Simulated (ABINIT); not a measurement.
# How the form of the self-energy moves the gap of TlBr (Pm-3m), part 2 of 2

How much does the gap of TlBr (Pm-3m) depend on the approximation to the self-energy?

ABINIT 10.8.3; PBE and many-body steps on it, plane waves. Known limits of the many-body steps: not at the basis limit; exchange with frozen shells missing; no spin-orbit coupling; coarse k mesh.

So far. Step 4 (G0W0, Godby-Needs plasmon pole): The gap on the mesh goes from 1.86 eV to 2.92 eV, a correction of +1.06 eV. Step 5 (G0W0, Hybertsen-Louie plasmon pole): Against G0W0 in ABINIT (4×4×4 mesh, 390 bands, screening to 266.7 eV, Godby-Needs plasmon pole), the gap moves by +0.104 eV.

### Step 6. G0W0, von der Linden-Horsch plasmon pole

Level of this step: G0W0 on PBE, plane waves, norm-conserving pseudopotentials (ABINIT).

run.abi reads:

```
acell 3*1.0 Angstrom
rprim 
  3.980000000000 0.000000000000 0.000000000000
  0.000000000000 3.980000000000 0.000000000000
  0.000000000000 0.000000000000 3.980000000000
ntypat 2
znucl 81 35
natom 2
typat 1 2
xred 
  0.000000000000 0.000000000000 0.000000000000
  0.500000000000 0.500000000000 0.500000000000
pp_dirpath "pseudos"
pseudos "Tl.upf, Br.upf"
ecut 27
ngkpt 4 4 4
nshiftk 1
shiftk 0 0 0
kptopt 1
chksymbreak 0
istwfk *1
occopt 1
irdwfk 1
optdriver 4
nband 390
gwcalctyp 0
ecutsigx 27
symsigma 1
nkptgw 2
kptgw 
  0.5000000000 0.0000000000 0.0000000000
  0.0000000000 0.0000000000 0.0000000000
bdgw 
  8 13
  8 12
ecuteps 9.8
irdscr 1
ppmodel 3
indata_prefix "in"
outdata_prefix "out"
tmpdata_prefix "tmp"
```

The run is started by

```console
OMP_NUM_THREADS=1 mpirun -n 8 abinit run.abi > log
```

The log of the run:

```text
.Version 10.8.3 of ABINIT. v10.8.2 released Aug 2026.

 Symmetries : space group Pm -3 m (#221); Bravais cP (primitive cubic)
[... echo of the input left out ...]
== DATASET  1 ==================================================================
-   mpi_nproc: 8, omp_nthreads: 1 (-1 if OMP is not activated)

--- !DatasetInfo
iteration_state: {dtset: 1, }
dimensions: {natom: 2, nkpt: 10, mband: 390, nsppol: 1, nspinor: 1, nspden: 1, mpw: 2897, }
cutoff_energies: {ecut:  27.0, pawecutdg:  -1.0, }
[...]
Band     E0 <VxcDFT>   SigX SigC(E0)      Z dSigC/dE  Sig(E)    E-E0       E
[...]
11   9.211  -8.096  -3.650  -4.547   0.879  -0.138  -8.184  -0.089   9.122
       12   9.211  -8.096  -3.650  -4.547   0.879  -0.138  -8.184  -0.089   9.122

== END DATASET(S) ==============================================================
================================================================================

 -outvars: echo values of variables after computation  --------
           etotal      0.0000000000E+00
            nband         390
             nkpt          10
          spgroup         221
 [... the other variables as echoed above ...]

 Calculation completed.
```

Run time: 94 s. Hardware: 8 MPI ranks of AMD EPYC 7R43, shared host; peak memory 3.1 GiB; 12 min of CPU time.

Numbers from this step:

```
G0W0 gap on the points computed              : 2.956 eV
starting gap on the mesh                     : 1.863 eV
k of the valence top                         : 0.5, 0, 0
k of the conduction bottom                   : 0.5, 0, 0
least direct G0W0 gap on the computed points : 2.956 eV
```

Against G0W0 in ABINIT (4×4×4 mesh, 390 bands, screening to 266.7 eV, Godby-Needs plasmon pole), the gap moves by +0.034 eV.

### Step 7. G0W0, Engel-Farid plasmon pole

Changes to run.abi since step 6:

```diff
@@ -37,3 +37,3 @@
 irdscr 1
-ppmodel 3
+ppmodel 4
 indata_prefix "in"
```

The log of the run:

```text
.Version 10.8.3 of ABINIT. v10.8.2 released Aug 2026.

 Symmetries : space group Pm -3 m (#221); Bravais cP (primitive cubic)
[... echo of the input left out ...]
== DATASET  1 ==================================================================
-   mpi_nproc: 8, omp_nthreads: 1 (-1 if OMP is not activated)

--- !DatasetInfo
iteration_state: {dtset: 1, }
dimensions: {natom: 2, nkpt: 10, mband: 390, nsppol: 1, nspinor: 1, nspden: 1, mpw: 2897, }
cutoff_energies: {ecut:  27.0, pawecutdg:  -1.0, }
[...]
Band     E0 <VxcDFT>   SigX SigC(E0)      Z dSigC/dE  Sig(E)    E-E0       E
[...]
11   9.211  -8.096  -3.650  -4.243   0.824  -0.213  -7.929   0.167   9.378
       12   9.211  -8.096  -3.650  -4.243   0.824  -0.213  -7.929   0.167   9.378

== END DATASET(S) ==============================================================
================================================================================

 -outvars: echo values of variables after computation  --------
           etotal      0.0000000000E+00
            nband         390
             nkpt          10
          spgroup         221
 [... the other variables as echoed above ...]

 Calculation completed.
```

It took 88 s on 8 MPI ranks; peak memory 3.1 GiB; 12 min of CPU time.

This step gave:

| Quantity | Value |
| --- | --- |
| G0W0 gap on the points computed | 3 eV |
| starting gap on the mesh | 1.863 eV |
| k of the valence top | 0.5, 0, 0 |
| k of the conduction bottom | 0.5, 0, 0 |
| least direct G0W0 gap on the computed points | 3 eV |

Against G0W0 in ABINIT (4×4×4 mesh, 390 bands, screening to 266.7 eV, Godby-Needs plasmon pole), the gap moves by +0.078 eV.

### Step 8. Side by side

Times are wall times on 8 MPI ranks of AMD EPYC 7R43, shared host, good to a factor of about two. A run's time includes the screening step that it read.

```
                                     run   mesh  bands  screening cutoff (eV)  DFT gap (eV)  gap on the mesh (eV)  direct (eV)  ε∞ used     time
          G0W0, Godby-Needs plasmon pole  4×4×4    390                  266.7         1.863                 2.922        2.922     6.53  6.4 min
      G0W0, Hybertsen-Louie plasmon pole  4×4×4    390                  266.7         1.863                 3.026        3.026     6.53  6.5 min
G0W0, von der Linden-Horsch plasmon pole  4×4×4    390                  266.7         1.863                 2.956        2.956     6.53  4.6 min
          G0W0, Engel-Farid plasmon pole  4×4×4    390                  266.7         1.863                 3.000        3.000     6.53  4.5 min
```

### Step 9. Results

| Item | Value |
| --- | --- |
| G0W0, Godby-Needs plasmon pole | 2.922 eV |
| G0W0, Hybertsen-Louie plasmon pole | 3.026 eV |
| G0W0, von der Linden-Horsch plasmon pole | 2.956 eV |
| G0W0, Engel-Farid plasmon pole | 3.000 eV |
| known limits | not at the basis limit; exchange with frozen shells missing; no spin-orbit coupling; coarse k mesh |

G0W0, Hybertsen-Louie plasmon pole: +0.104 eV against G0W0, Godby-Needs plasmon pole. G0W0, von der Linden-Horsch plasmon pole: +0.034 eV against G0W0, Godby-Needs plasmon pole. G0W0, Engel-Farid plasmon pole: +0.078 eV against G0W0, Godby-Needs plasmon pole. Bands and cutoff are finite, so the gap is not at the basis limit. The miss can reach some tenths of an eV and take either sign; the mesh is an error of its own. In the G0W0 runs levels were corrected at 2 k points alone, so a gap called «on the mesh» is the least over those, and an edge elsewhere would be missed. The 4×4×4 mesh is coarse for this cell, which bears on the long-range parts of exchange and screening. Where an edge is built on 6p states of lead, bismuth or thallium, scalar-relativistic gaps usually stand too wide, by a few tenths to over one eV. The norm-conserving file of at least one element keeps a d shell over frozen s and p shells of the same row. Exchange with those shells is missing from the self-energy, an error of 0.3 to 0.9 eV in cases checked, whose sign depends on which edge lies on those atoms. The many-body steps are scalar-relativistic: spin-orbit coupling is not in them.

[Paths, hosts, dates, memory and timing lines, banners, echoed tables and standing remarks are left out of the program output.]

[Logs are printed without paths, hosts, clocks, repeated set-up lines and the standing remarks that a program may print on its own settings, such as how far it seeks lower states.]

[Runs of the session that timed out or met a known fault of the program may be left out.]

[Hosts, paths, dates, database ids (printed as entryN), source tags and the programs' standing remarks are cut or masked in the printed files.]

[G0W0 gaps are taken among the corrected bands and points alone; a level outside them can change the order at an edge.]

[Where the unnamed code stands beside ABINIT at settings called matched, ABINIT's density can come from a denser mesh and the files from another edition; pairs whose starting gaps differed by over 0.03 eV were left out, so agreement reads better than it is.]
